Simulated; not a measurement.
**SiO2 (P3_121): V_Si-H, q = +1**

One charge state (+1) of a complex in SiO2 (P3_121), run in a cell of 72 host atoms with 1 Si taken out and 1 H put in.

Program: an electronic-structure code. Level of theory: plane-wave PAW DFT, r2SCAN; relaxation and single points of a defect supercell at fixed charge in a uniform background. Results are calculated unless marked as measured.

### Step 1. Starting point

The cell holds 72 atoms: 23 Si, 48 O and 1 H. Its edges and angles: a = 9.842 Å, b = 9.842 Å, c = 10.833 Å, α = 90.0°, β = 90.0°, γ = 120.0°. It derives from SiO2 (space group P3_121). Nearest the centre at fractional (0.266, 0.266, 0.500): H72 at 0.61 Å, O9 at 1.61 Å, O13 at 1.61 Å, O15 at 1.62 Å, O4 at 1.62 Å, Si29 at 3.06 Å, Si37 at 3.06 Å, Si11 at 3.06 Å. The cell carries charge +1.

As a file:

```xyz
72
Lattice="9.8422 0.0000 0.0000 -4.9211 8.5236 0.0000 0.0000 0.0000 10.8331" Properties=species:S:1:pos:R:3 pbc="T T T"
Si    1.3066    2.2631    0.0000
Si   -1.1539    1.9987    3.6110
Si    2.3079    0.0000    1.8055
O     0.3072    1.7610    4.2497
O     0.7818    3.6474    0.6387
O    -1.0891    3.1152    2.4442
O     1.3715    1.1466    1.1668
O     3.2424    0.6144    2.9723
O     2.7678    2.5008    4.7778
Si   -1.1539    1.9987    9.0276
Si    2.3079    0.0000    7.2220
O     0.3072    1.7610    9.6663
O     0.7818    3.6474    6.0552
O    -1.0891    3.1152    7.8608
O     1.3715    1.1466    6.5833
O     3.2424    0.6144    8.3889
O     2.7678    2.5008   10.1944
Si   -1.1539    6.5249    0.0000
Si   -3.6145    6.2605    3.6110
Si   -0.1527    4.2618    1.8055
O    -2.1533    6.0228    4.2497
O    -1.6787    7.9092    0.6387
O    -3.5496    7.3770    2.4442
O    -1.0891    5.4084    1.1668
O     0.7818    4.8762    2.9723
O     0.3072    6.7626    4.7778
Si   -1.1539    6.5249    5.4165
Si   -3.6145    6.2605    9.0276
Si   -0.1527    4.2618    7.2220
O    -2.1533    6.0228    9.6663
O    -1.6787    7.9092    6.0552
O    -3.5496    7.3770    7.8608
O    -1.0891    5.4084    6.5833
O     0.7818    4.8762    8.3889
O     0.3072    6.7626   10.1944
Si    6.2277    2.2631    0.0000
Si    3.7672    1.9987    3.6110
Si    7.2290    0.0000    1.8055
O     5.2283    1.7610    4.2497
O     5.7029    3.6474    0.6387
O     3.8320    3.1152    2.4442
O     6.2926    1.1466    1.1668
O     8.1635    0.6144    2.9723
O     7.6889    2.5008    4.7778
Si    6.2277    2.2631    5.4165
Si    3.7672    1.9987    9.0276
Si    7.2290    0.0000    7.2220
O     5.2283    1.7610    9.6663
O     5.7029    3.6474    6.0552
O     3.8320    3.1152    7.8608
O     6.2926    1.1466    6.5833
O     8.1635    0.6144    8.3889
O     7.6889    2.5008   10.1944
Si    3.7672    6.5249    0.0000
Si    1.3066    6.2605    3.6110
Si    4.7684    4.2618    1.8055
O     2.7678    6.0228    4.2497
O     3.2424    7.9092    0.6387
O     1.3715    7.3770    2.4442
O     3.8320    5.4084    1.1668
O     5.7029    4.8762    2.9723
O     5.2283    6.7626    4.7778
Si    3.7672    6.5249    5.4165
Si    1.3066    6.2605    9.0276
Si    4.7684    4.2618    7.2220
O     2.7678    6.0228    9.6663
O     3.2424    7.9092    6.0552
O     1.3715    7.3770    7.8608
O     3.8320    5.4084    6.5833
O     5.7029    4.8762    8.3889
O     5.2283    6.7626   10.1944
H     1.8617    2.3532    5.1734
```

Known beforehand: the electronic dielectric constant, (2.49, 2.49, 2.52), and the static one, (4.64, 4.64, 4.86), computed on the host (DFPT, PBEsol, on the r2SCAN cell), and a cell off the functional's own equilibrium shifts the ionic part.

The cell's shortest repeat is 9.8 Å.

### Step 2. Relaxation, r2SCAN

Each atom starts 0.05 Å or so off its site in a random direction. Forces are taken at one point at (¼, ¼, ¼). The cell holds 1 electron fewer than the neutral one, with a uniform background that keeps it neutral on the whole.

A first try with fixed occupations did not converge (169 cycles in all, 3 min). This run has a Fermi–Dirac width of 0.01 eV.

Input file qp1.relax_smeared/input.yaml:

```yaml
crystal:
  lattice:
    - [4.92110207, 0.0, 0.0]
    - [-2.46055103, 4.2617994, 0.0]
    - [0.0, 0.0, 5.41653476]
  atoms:
    - { symbol: Si, position: [0.53102872, 0.53102872, 0.0] }
    - { symbol: Si, position: [0.0, 0.46897128, 0.66666667] }
    - { symbol: Si, position: [0.46897128, 0.0, 0.33333333] }
    - { symbol: O, position: [0.26903805, 0.413213, 0.78458424] }
    - { symbol: O, position: [0.586787, 0.85582505, 0.11791757] }
    - { symbol: O, position: [0.14417495, 0.73096195, 0.4512509] }
    - { symbol: O, position: [0.413213, 0.26903805, 0.21541576] }
    - { symbol: O, position: [0.73096195, 0.14417495, 0.5487491] }
    - { symbol: O, position: [0.85582505, 0.586787, 0.88208243] }
  supercell: [2, 2, 2]
  defects:
    - { vacancy: 9 }
    - { interstitial: { symbol: H, position: [0.327192, 0.276084, 0.477557] } }
total_charge: 1
basis:
  ecutwfc: 500
  xc_grid: 2
hamiltonian:
  xc: r2scan
  pseudopotentials: { kind: paw, paw: { folder: soft_1 } }
kpoints:
  mp_grid: { grid: [1, 1, 1], shift: [0.25, 0.25, 0.25] }
scf:
  occupations: { method: fermi_dirac, width: 0.01 }
  max_iter: 100
output:
  forces: true
  charged_corrections:
    epsilon: [2.49, 2.49, 2.52]
    static_epsilon: [4.64, 4.64, 4.86]
    defect_position: [0.265514, 0.265514, 0.5]
relax:
  f_tol: 0.02
  max_steps: 80
  random_displacement: { amplitude: 0.05, seed: 6451 }
checkpoint:
  write: "../qp1.relax_smeared.run"
  compress: false
  write_wavefunctions: true
  write_every: 100000
```

Launch:

```console
$ dft run input.yaml --threads 4 --pin off --max-ram 15073MiB --backend cpu --events-out ev --progress --plain --runs-dir out
```

Numbers of over 12 decimals in the logs are rounded to 6 here.

Output:

```text
[... repeated set-up lines and file paths are left out, and long positions are rounded to six places ...]
Engine: dft, aarch64-unknown-linux-gnu
Pseudopotentials: kind: paw
Pseudopotential: Si, paw, valence charge 4, recommended cutoff 500 eV (meta_gga), soft_1/Si.paw
Pseudopotential: O, paw, valence charge 6, recommended cutoff 500 eV (meta_gga), soft_1/O.paw
Pseudopotential: H, paw, valence charge 1, recommended cutoff 500 eV (meta_gga), soft_1/H.paw
Functional definition: r2SCAN
  parameter k0 = 0.174
  parameter k1 = 0.065
  parameter a1 = 4.9479
  exchange = r2scan_x(k0 = k0, k1 = k1, a1 = a1)
  correlation = r2scan_c
Crystal: 72 atoms, lattice volume = 908.797 Å³
Basis set: ecut = 500 eV, 23025 PW (Γ), exchange–correlation on 144×144×160 points (8 copies of the dense FFT grid, shifted against one another)
Bands: 262, of which v1, the nominal top of the filled ones, is band 190 counted from 1 (189 counted from 0)
Symmetry: 1 space group operations
k-points: 1
Non-local potential: Si, projectors of the file, l = 0: 2, l = 1: 2, l = 2: 1
Non-local potential: O, projectors of the file, l = 0: 2, l = 1: 2, l = 2: 1
Non-local potential: H, projectors of the file, l = 0: 2, l = 1: 1
PAW form: soft (Blöchl's): semilocal exchange-correlation on the pseudo side does not see the compensation charge
PAW frozen core: Si, regenerated for the run's functional (the file was generated under x = pbe(κ = 0.804, μ = 0.219515), c = pbe(β = 0.066725))
PAW frozen core: O, regenerated for the run's functional (the file was generated under x = pbe(κ = 0.804, μ = 0.219515), c = pbe(β = 0.066725))
PAW one-centre angular grid: Si, 302 points (default); XC on 160 Gauss nodes
PAW one-centre angular grid: O, 302 points (default); XC on 160 Gauss nodes
PAW one-centre angular grid: H, 302 points (default); XC on 160 Gauss nodes
Initial density: superposition of atomic densities (chi_scale 0.1, normalization cell, long waves kept (reshape's long-wave potential 0.26 eV rms))
Initial wavefunctions: pseudopotential atomic-orbital guess
Functional: x = r2scan, c = r2scan; τ floored in thin density (d = 2e-4 eV/Å³)
SCF iter   1: F=—  HF=-42117.265817 eV  |F-HF|=—  |Δ(HF+E_count)|=         —  Δρ=1.37e-1  dr2=1.59e2  dr2_τ=1.67e1  ethr=3.10e-3  ⟨swp⟩=6.0  Hψ=1167  notcnv=0  defer=41
preconditioner: auto → Resta (q_TF=auto, 2.359 Å⁻¹)  ε∞=2.6  [insulator: Δε(μ)=0.307 eV  Ē_g=18.981 eV  σ=0.010 eV  W_gap=1.00  n_scr=212 (ndim 8)  ℏωp=24.0 eV  f_vac=0.008  D(μ)=0.00/eV (n_scr^D=0)  ε∞_Penn≈2.6]
SCF iter   2: F=—  HF=-42085.622704 eV  |F-HF|=—  |Δ(HF+E_count)|=    3.16e1  Δρ=8.10e-2  dr2=6.87e1  dr2_τ=6.75e0  ethr=3.10e-3  ⟨swp⟩=4.0  Hψ=647  notcnv=0  defer=66
SCF iter   3: F=—  HF=-42086.089082 eV  |F-HF|=—  |Δ(HF+E_count)|=   4.66e-1  Δρ=5.96e-2  dr2=3.74e1  dr2_τ=3.20e0  ethr=3.10e-3  ⟨swp⟩=3.0  Hψ=646  notcnv=0  defer=66
SCF iter   4: F=—  HF=-42088.584245 eV  |F-HF|=—  |Δ(HF+E_count)|=    2.50e0  Δρ=7.01e-2  dr2=5.84e1  dr2_τ=3.61e0  ethr=3.10e-3  ⟨swp⟩=2.0  Hψ=498  notcnv=0  defer=66
SCF iter   5: F=—  HF=-42086.072392 eV  |F-HF|=—  |Δ(HF+E_count)|=    2.51e0  Δρ=6.45e-2  dr2=5.84e1  dr2_τ=2.46e0  ethr=3.10e-3  ⟨swp⟩=3.0  Hψ=348  notcnv=0  defer=66
SCF iter   6: F=—  HF=-42084.269654 eV  |F-HF|=—  |Δ(HF+E_count)|=    1.80e0  Δρ=3.37e-2  dr2=1.40e1  dr2_τ=8.23e-1  ethr=3.10e-3  ⟨swp⟩=2.0  Hψ=453  notcnv=0  defer=66
SCF iter   7: F=—  HF=-42083.860420 eV  |F-HF|=—  |Δ(HF+E_count)|=   4.09e-1  Δρ=3.70e-2  dr2=1.99e1  dr2_τ=7.88e-1  ethr=3.10e-3  ⟨swp⟩=2.0  Hψ=329  notcnv=0  defer=66
SCF iter   8: F=—  HF=-42084.078678 eV  |F-HF|=—  |Δ(HF+E_count)|=   2.18e-1  Δρ=3.10e-2  dr2=1.55e1  dr2_τ=5.16e-1  ethr=3.10e-3  ⟨swp⟩=2.0  Hψ=303  notcnv=0  defer=66
SCF iter   9: F=—  HF=-42083.933573 eV  |F-HF|=—  |Δ(HF+E_count)|=   1.45e-1  Δρ=2.44e-2  dr2=8.34e0  dr2_τ=1.45e-1  ethr=3.10e-3  ⟨swp⟩=1.0  Hψ=196  notcnv=0  defer=66
SCF iter  10: F=—  HF=-42083.854748 eV  |F-HF|=—  |Δ(HF+E_count)|=   7.88e-2  Δρ=2.00e-2  dr2=5.10e0  dr2_τ=1.81e-1  ethr=2.19e-3  ⟨swp⟩=2.0  Hψ=197  notcnv=0  defer=66
SCF iter  11: F=—  HF=-42083.797771 eV  |F-HF|=—  |Δ(HF+E_count)|=   5.70e-2  Δρ=2.62e-2  dr2=8.93e0  dr2_τ=3.50e-1  ethr=1.34e-3  ⟨swp⟩=1.0  Hψ=302  notcnv=0  defer=66
SCF iter  12: F=—  HF=-42083.678940 eV  |F-HF|=—  |Δ(HF+E_count)|=   1.19e-1  Δρ=1.02e-2  dr2=8.54e-1  dr2_τ=1.04e-1  ethr=1.34e-3  ⟨swp⟩=1.0  Hψ=196  notcnv=0  defer=66
SCF iter  13: F=—  HF=-42083.686430 eV  |F-HF|=—  |Δ(HF+E_count)|=   7.49e-3  Δρ=1.50e-2  dr2=3.37e0  dr2_τ=1.13e-1  ethr=2.25e-4  ⟨swp⟩=2.0  Hψ=197  notcnv=0  defer=66  recentre
SCF iter  14: F=—  HF=-42083.696305 eV  |F-HF|=—  |Δ(HF+E_count)|=   9.88e-3  Δρ=1.69e-2  dr2=4.19e0  dr2_τ=1.78e-1  ethr=2.25e-4  ⟨swp⟩=1.0  Hψ=196  notcnv=0  defer=66
SCF iter  15: F=—  HF=-42083.641940 eV  |F-HF|=—  |Δ(HF+E_count)|=   5.44e-2  Δρ=1.13e-2  dr2=1.51e0  dr2_τ=6.01e-2  ethr=2.25e-4  ⟨swp⟩=1.0  Hψ=196  notcnv=0  defer=66
SCF iter  16: F=—  HF=-42083.644563 eV  |F-HF|=—  |Δ(HF+E_count)|=   2.62e-3  Δρ=7.77e-3  dr2=8.76e-1  dr2_τ=4.18e-2  ethr=2.25e-4  ⟨swp⟩=1.0  Hψ=196  notcnv=0  defer=66
SCF iter  17: F=—  HF=-42083.642465 eV  |F-HF|=—  |Δ(HF+E_count)|=   2.10e-3  Δρ=8.87e-3  dr2=9.88e-1  dr2_τ=1.99e-2  ethr=2.25e-4  ⟨swp⟩=1.0  Hψ=196  notcnv=0  defer=66
SCF iter  18: F=—  HF=-42083.627476 eV  |F-HF|=—  |Δ(HF+E_count)|=   1.50e-2  Δρ=1.98e-3  dr2=4.14e-2  dr2_τ=2.42e-3  ethr=2.25e-4  ⟨swp⟩=1.0  Hψ=196  notcnv=0  defer=66
SCF iter  19: F=—  HF=-42083.634393 eV  |F-HF|=—  |Δ(HF+E_count)|=   6.92e-3  Δρ=5.35e-3  dr2=2.80e-1  dr2_τ=1.29e-2  ethr=1.09e-5  ⟨swp⟩=3.0  Hψ=349  notcnv=0  defer=66
SCF iter  20: F=—  HF=-42083.626955 eV  |F-HF|=—  |Δ(HF+E_count)|=   7.44e-3  Δρ=5.00e-3  dr2=3.20e-1  dr2_τ=9.46e-3  ethr=1.09e-5  ⟨swp⟩=2.0  Hψ=306  notcnv=0  defer=66
SCF iter  21: F=—  HF=-42083.625932 eV  |F-HF|=—  |Δ(HF+E_count)|=   1.02e-3  Δρ=4.15e-3  dr2=2.20e-1  dr2_τ=9.63e-3  ethr=1.09e-5  ⟨swp⟩=1.0  Hψ=196  notcnv=0  defer=66
SCF iter  22: F=—  HF=-42083.623892 eV  |F-HF|=—  |Δ(HF+E_count)|=   2.04e-3  Δρ=9.61e-4  dr2=1.30e-2  dr2_τ=2.69e-3  ethr=1.09e-5  ⟨swp⟩=1.0  Hψ=196  notcnv=0  defer=66
SCF iter  23: F=—  HF=-42083.623906 eV  |F-HF|=—  |Δ(HF+E_count)|=   1.46e-5  Δρ=1.08e-3  dr2=1.72e-2  dr2_τ=5.48e-4  ethr=3.42e-6  ⟨swp⟩=1.0  Hψ=196  notcnv=0  defer=66
SCF iter  24: F=—  HF=-42083.623768 eV  |F-HF|=—  |Δ(HF+E_count)|=   1.38e-4  Δρ=7.97e-4  dr2=8.08e-3  dr2_τ=5.22e-4  ethr=3.42e-6  ⟨swp⟩=1.0  Hψ=196  notcnv=0  defer=66
SCF iter  25: F=—  HF=-42083.624459 eV  |F-HF|=—  |Δ(HF+E_count)|=   6.91e-4  Δρ=4.59e-4  dr2=2.52e-3  dr2_τ=3.99e-5  ethr=2.13e-6  ⟨swp⟩=1.0  Hψ=196  notcnv=0  defer=66
[...]
relax step  17: F+E_penalty+E_count = -42088.29099202 eV  Δ(F+E_penalty+E_count) = -3.777e-2 eV  max|allowed force component| = 3.706e-1 eV/Å  Δτ_max = 0.0966 Å  (15 SCF iters, accepted)
relax step  18: F+E_penalty+E_count = -42088.28914104 eV  Δ(F+E_penalty+E_count) = +1.851e-3 eV  max|allowed force component| = 2.451e-1 eV/Å  Δτ_max = 0.1000 Å  (13 SCF iters, dr2 threshold 4.45e-5 eV, rejected (line search))
relax step  19: F+E_penalty+E_count = -42088.29965687 eV  Δ(F+E_penalty+E_count) = -8.665e-3 eV  max|allowed force component| = 1.683e-1 eV/Å  Δτ_max = 0.0426 Å  (11 SCF iters, accepted)
relax step  20: F+E_penalty+E_count = -42088.29852499 eV  Δ(F+E_penalty+E_count) = +1.132e-3 eV  max|allowed force component| = 1.163e-1 eV/Å  Δτ_max = 0.0500 Å  (8 SCF iters, dr2 threshold 5.83e-6 eV, rejected (line search))
relax step  21: F+E_penalty+E_count = -42088.30215133 eV  Δ(F+E_penalty+E_count) = -2.494e-3 eV  max|allowed force component| = 6.017e-2 eV/Å  Δτ_max = 0.0245 Å  (10 SCF iters, accepted)
relax step  22: F+E_penalty+E_count = -42088.30280113 eV  Δ(F+E_penalty+E_count) = -6.498e-4 eV  max|allowed force component| = 2.091e-2 eV/Å  Δτ_max = 0.0187 Å  (7 SCF iters, dr2 threshold 4.63e-7 eV, accepted)
SCF iter   1: F=—  HF=-42088.301296 eV  |F-HF|=—  |Δ(HF+E_count)|=         —  Δρ=6.38e-4  dr2=3.13e-3  dr2_τ=1.75e-2  ethr=4.35e-6  ⟨swp⟩=6.0  Hψ=735  notcnv=0  defer=66
SCF iter   2: F=—  HF=-42088.302453 eV  |F-HF|=—  |Δ(HF+E_count)|=   1.16e-3  Δρ=5.74e-4  dr2=2.31e-3  dr2_τ=2.10e-4  ethr=8.23e-7  ⟨swp⟩=2.0  Hψ=479  notcnv=0  defer=66
SCF iter   3: F=—  HF=-42088.302369 eV  |F-HF|=—  |Δ(HF+E_count)|=   8.42e-5  Δρ=2.95e-4  dr2=5.56e-4  dr2_τ=3.77e-5  ethr=6.07e-7  ⟨swp⟩=1.0  Hψ=196  notcnv=0  defer=66
SCF iter   4: F=—  HF=-42088.302346 eV  |F-HF|=—  |Δ(HF+E_count)|=   2.28e-5  Δρ=5.80e-5  dr2=2.57e-5  dr2_τ=1.48e-6  ethr=1.46e-7  ⟨swp⟩=1.0  Hψ=196  notcnv=0  defer=66
SCF iter   5: F=—  HF=-42088.303091 eV  |F-HF|=—  |Δ(HF+E_count)|=   7.44e-4  Δρ=2.06e-5  dr2=4.02e-6  dr2_τ=7.56e-8  ethr=6.75e-9  ⟨swp⟩=2.0  Hψ=320  notcnv=0  defer=66
SCF iter   6: F=—  HF=-42088.303090 eV  |F-HF|=—  |Δ(HF+E_count)|=   2.20e-7  Δρ=7.68e-6  dr2=8.11e-7  dr2_τ=1.77e-8  ethr=1.06e-9  ⟨swp⟩=2.0  Hψ=386  notcnv=0  defer=66
SCF iter   7: F=—  HF=-42088.303090 eV  |F-HF|=—  |Δ(HF+E_count)|=   1.18e-7  Δρ=4.23e-6  dr2=2.00e-7  dr2_τ=5.81e-9  ethr=2.13e-10  ⟨swp⟩=2.0  Hψ=338  notcnv=0  defer=66
SCF iter   8: F=-42088.303090 eV  HF=-42088.303090 eV  |F-HF|=3.73e-8  |Δ(HF+E_count)|=   2.73e-8  Δρ=2.05e-6  dr2=4.52e-8  dr2_τ=1.00e-9  ethr=2.63e-11  ⟨swp⟩=5.0  Hψ=789  notcnv=0
SCF 23 converged in 8 iterations: F = -42088.303090 eV  dr2 = 4.52e-8
relax step  23: F+E_penalty+E_count = -42088.30309018 eV  Δ(F+E_penalty+E_count) = -2.890e-4 eV  max|allowed force component| = 1.373e-2 eV/Å  Δτ_max = 0.0095 Å  (8 SCF iters, accepted)
NSCF: frozen V_eff on 1 k-points
the band table was solved once a step of the walk had ended and its energy, with any forces and stress, was formed, with the checks that follow a solve (1253 applications of the Hamiltonian). They found nothing against the state; [...]
iter 1 solved again at ethr=1.19e-11 eV; its pass at ethr=3.10e-3 eV (dr2=4.53e-8 eV) is discarded
SCF iter   1: F=—  HF=-42088.303090 eV  |F-HF|=—  |Δ(HF+E_count)|=         —  Δρ=2.05e-6  dr2=4.51e-8  dr2_τ=1.00e-9  ethr=1.19e-11  ⟨swp⟩=1.0  Hψ=730  notcnv=0
SCF iter   2: F=-42088.303090 eV  HF=-42088.303090 eV  |F-HF|=2.09e-8  |Δ(HF+E_count)|=   4.15e-9  Δρ=1.63e-6  dr2=2.52e-8  dr2_τ=5.89e-10  ethr=1.19e-11  ⟨swp⟩=3.0  Hψ=624  notcnv=0
SCF 24 converged in 2 iterations: F = -42088.303090 eV  dr2 = 2.52e-8
NSCF: frozen V_eff on 1 k-points
the band table was solved once a step of the walk had ended and its energy, with any forces and stress, was formed, with the checks that follow a solve (929 applications of the Hamiltonian). They found nothing against the state; [...]
SCF converged after 2 iterations
Free energy (F): -42088.303090 eV
Harris-Foulkes:  -42088.303090 eV  (|F-HF|=2.09e-8)
Internal energy: -42088.301600 eV  (E = F + TS)
E sigma→0 (E₀):  -42088.302345 eV
Entropy (-TS):   -0.001490 eV (-0.021 meV/atom)
Fermi energy:    2.001327 eV
--- Per-component energies (eV) ---
  E_band       = -2021.649286
  E_kinetic    = 9331.859956
  E_local      = -23666.581589  (includes V_loc(G=0)·N_el)
  E_nonlocal   = 2967.965297
  E_hartree    = 8687.600604
  E_xc         = -4658.926467
  E_vxc        = -6159.233980  (∫ρ·V_xc dr)
  E_paw        = -19878.242908  (= ΣΔE_a)
  E_vpaw       = -2258.055327  (= ΣTr[D̂ρ^β])
  E_aug_tail   = 0.013461  (compensation charges beyond the density's cutoff)
  E_vtau       = 387.184593  (kinetic-family band-sum trace: ∫τ·v_τ [+ j·A + Jᵃ·Aᵃ] dr)
  E_ewald      = -14868.698818
  E_core_change = -3.291135  (= ΣΔE_core)
  E_smearing   = -0.001490  (= −TS)
  E_closure    = -0.000000  (closes the sum)
  E_deformation_potential = 11.607853  (in the stress; not in F)
  Σ components = -42088.303090   (vs F -42088.303090, Δ=0.00e0)
--- Forces (eV/Å), atoms counted from 1 ---
  atom   1  Si    -0.00075365     0.00602320     0.00056499
  atom   2  Si     0.00604130    -0.00992257     0.00405663
  [... 1 atom left out ...]
  atom   4  O      0.00365414    -0.00421619    -0.00185652
  [... 4 atoms left out ...]
  atom   9  O     -0.00446380     0.00216723     0.01271248
  [... 1 atom left out ...]
  atom  11  Si    -0.01372223    -0.00580105    -0.00826278
  [... 1 atom left out ...]
  atom  13  O      0.00471445     0.00004323     0.00334341
  [... 1 atom left out ...]
  atom  15  O      0.00528671    -0.00009270    -0.00039370
  [... 13 atoms left out ...]
  atom  29  Si    -0.00685549     0.00147597    -0.00071440
  [... 7 atoms left out ...]
  atom  37  Si    -0.00766193    -0.00184714    -0.01197419
  [... 6 atoms left out ...]
  atom  44  O     -0.00248837     0.00004473    -0.00639071
  [... 27 atoms left out ...]
  atom  72  H      0.00267490    -0.00151353    -0.00289670
  max |Σ_I F_I| component: 1.22e-3 eV/Å
--- Charged-cell corrections in eV (Makov–Payne, q = +1.000 e, ε = [4.640, 4.640, 4.860]) ---
  F (periodic)     = -42088.303090  (uncorrected; the corrections below are reported, never added to it)
  E_corr1          = +0.447975  (monopole, q²α_M/2ε̄L, of the cell on which ε is isotropic)
  F Makov-Payne    = -42087.855116  (F + E_corr1; no measured alignment; for a localised charge, not one spread in a band: unchecked)
  no potential alignment in this run, which stands beside a crystal: run the host's input off dft write-host-input, and read the two finished runs by dft place-levels (neither reads a slab, a wire or a sheet, whose cell leaves a vacuum)
--- Band table (eV) ---
  k-point 0: bands = ["-22.0883", "-18.3940", "-18.2844", "-18.2209", [... 254 left out ...] "14.6437", "14.6918", "14.7321", "14.7654"]
--- Relaxed structure (23 steps of the walk, 20 accepted, 0 SCFs on fresh bases) ---
  F+E_penalty+E_count = -42088.30309018 eV   max|allowed force component| = 1.373e-2 eV/Å
  atoms:
    - { symbol: Si, position: [0.255178, 0.256701, 0.001364] }
    - { symbol: Si, position: [0.012464, 0.260029, 0.354505] }
    [... 1 atom left out ...]
    - { symbol: O, position: [0.165040, 0.269715, 0.454615] }
    [... 4 atoms left out ...]
    - { symbol: O, position: [0.449668, 0.306071, 0.434326] }
    [... 1 atom left out ...]
    - { symbol: Si, position: [0.230835, -0.003993, 0.664517] }
    [... 1 atom left out ...]
    - { symbol: O, position: [0.255378, 0.406489, 0.516155] }
    [... 1 atom left out ...]
    - { symbol: O, position: [0.230678, 0.151156, 0.610632] }
    [... 13 atoms left out ...]
    - { symbol: Si, position: [0.216173, 0.481343, 0.652360] }
    [... 7 atoms left out ...]
    - { symbol: Si, position: [0.501759, 0.227040, 0.327594] }
    [... 6 atoms left out ...]
    - { symbol: O, position: [0.922070, 0.303980, 0.452342] }
    [... 27 atoms left out ...]
    - { symbol: H, position: [0.372389, 0.245000, 0.498309] }
```

The job ended after 7.7 min (4 threads of Arm Neoverse V2, shared host; peak memory 2.1 GiB; 30 min of CPU time).

The steps of the relaxation (22 of 23):

```tsv
step	energy less that of the first step (eV)	largest force component (eV/Å)
1	0.0000	3.6379
2	-1.3803	2.2939
3	-2.4128	0.8408
4	-2.8730	1.1982
5	-3.5203	1.8081
6	-4.1665	0.7917
7	-4.2952	0.9771
8	-4.3815	0.4563
9	-4.4470	0.4921
10	-4.4928	0.2710
11	-4.5121	0.1100
13	-4.5557	0.8898
14	-4.5867	1.1015
15	-4.6288	0.6509
16	-4.5983	0.6798
17	-4.6665	0.3706
18	-4.6647	0.2451
19	-4.6752	0.1683
20	-4.6741	0.1163
21	-4.6777	0.0602
22	-4.6783	0.0209
23	-4.6786	0.0137
```

Relaxation steps 16, 18, 20 were tried and not accepted.

The atoms that moved most (Å, from the sites as typed, ahead of the random displacement, the mean shift of all atoms taken out):

```tsv
atom	dx	dy	dz	length
O4	-0.012	0.541	0.675	0.865
H72	0.596	-0.262	0.225	0.689
O13	-0.270	-0.180	-0.463	0.566
O6	0.228	0.256	0.349	0.489
O59	0.111	0.368	0.263	0.466
O25	0.206	0.289	-0.267	0.445
O43	0.306	0.219	0.080	0.385
O42	0.259	0.219	0.083	0.350
```

The largest force component ends at 0.0137 eV/Å, within the tolerance of 0.02 eV/Å. The energy fell by 4.68 eV, counted from the randomly displaced start.

The atoms nearest to the centre after the run:

```tsv
atom	distance (Å)
O4	1.123
H72	1.166
O13	1.451
O15	1.560
O9	1.796
Si29	2.916
Si2	2.925
Si11	3.070
```

Neighbours of the added atoms: H72: O9 0.98, O15 1.73, O4 2.22 Å.

Among the atoms that came to bonding distance: O13–O4 1.36 Å (from 2.65).

[end of part 1 of 2]

[Logs are printed without paths, hosts, clocks, repeated set-up lines and the standing remarks that a program may print on its own settings, such as how far it seeks lower states.]

[Hosts, paths, dates, database ids (printed as entryN), source tags and the programs' standing remarks are cut or masked in the printed files.]

[A defect's name tells the site on which it was built; relaxed atoms can leave that site.]

[For some hosts the program warned that the k-mesh of the response run may be too coarse for force constants and the static dielectric constant; such warnings are not shown here.]
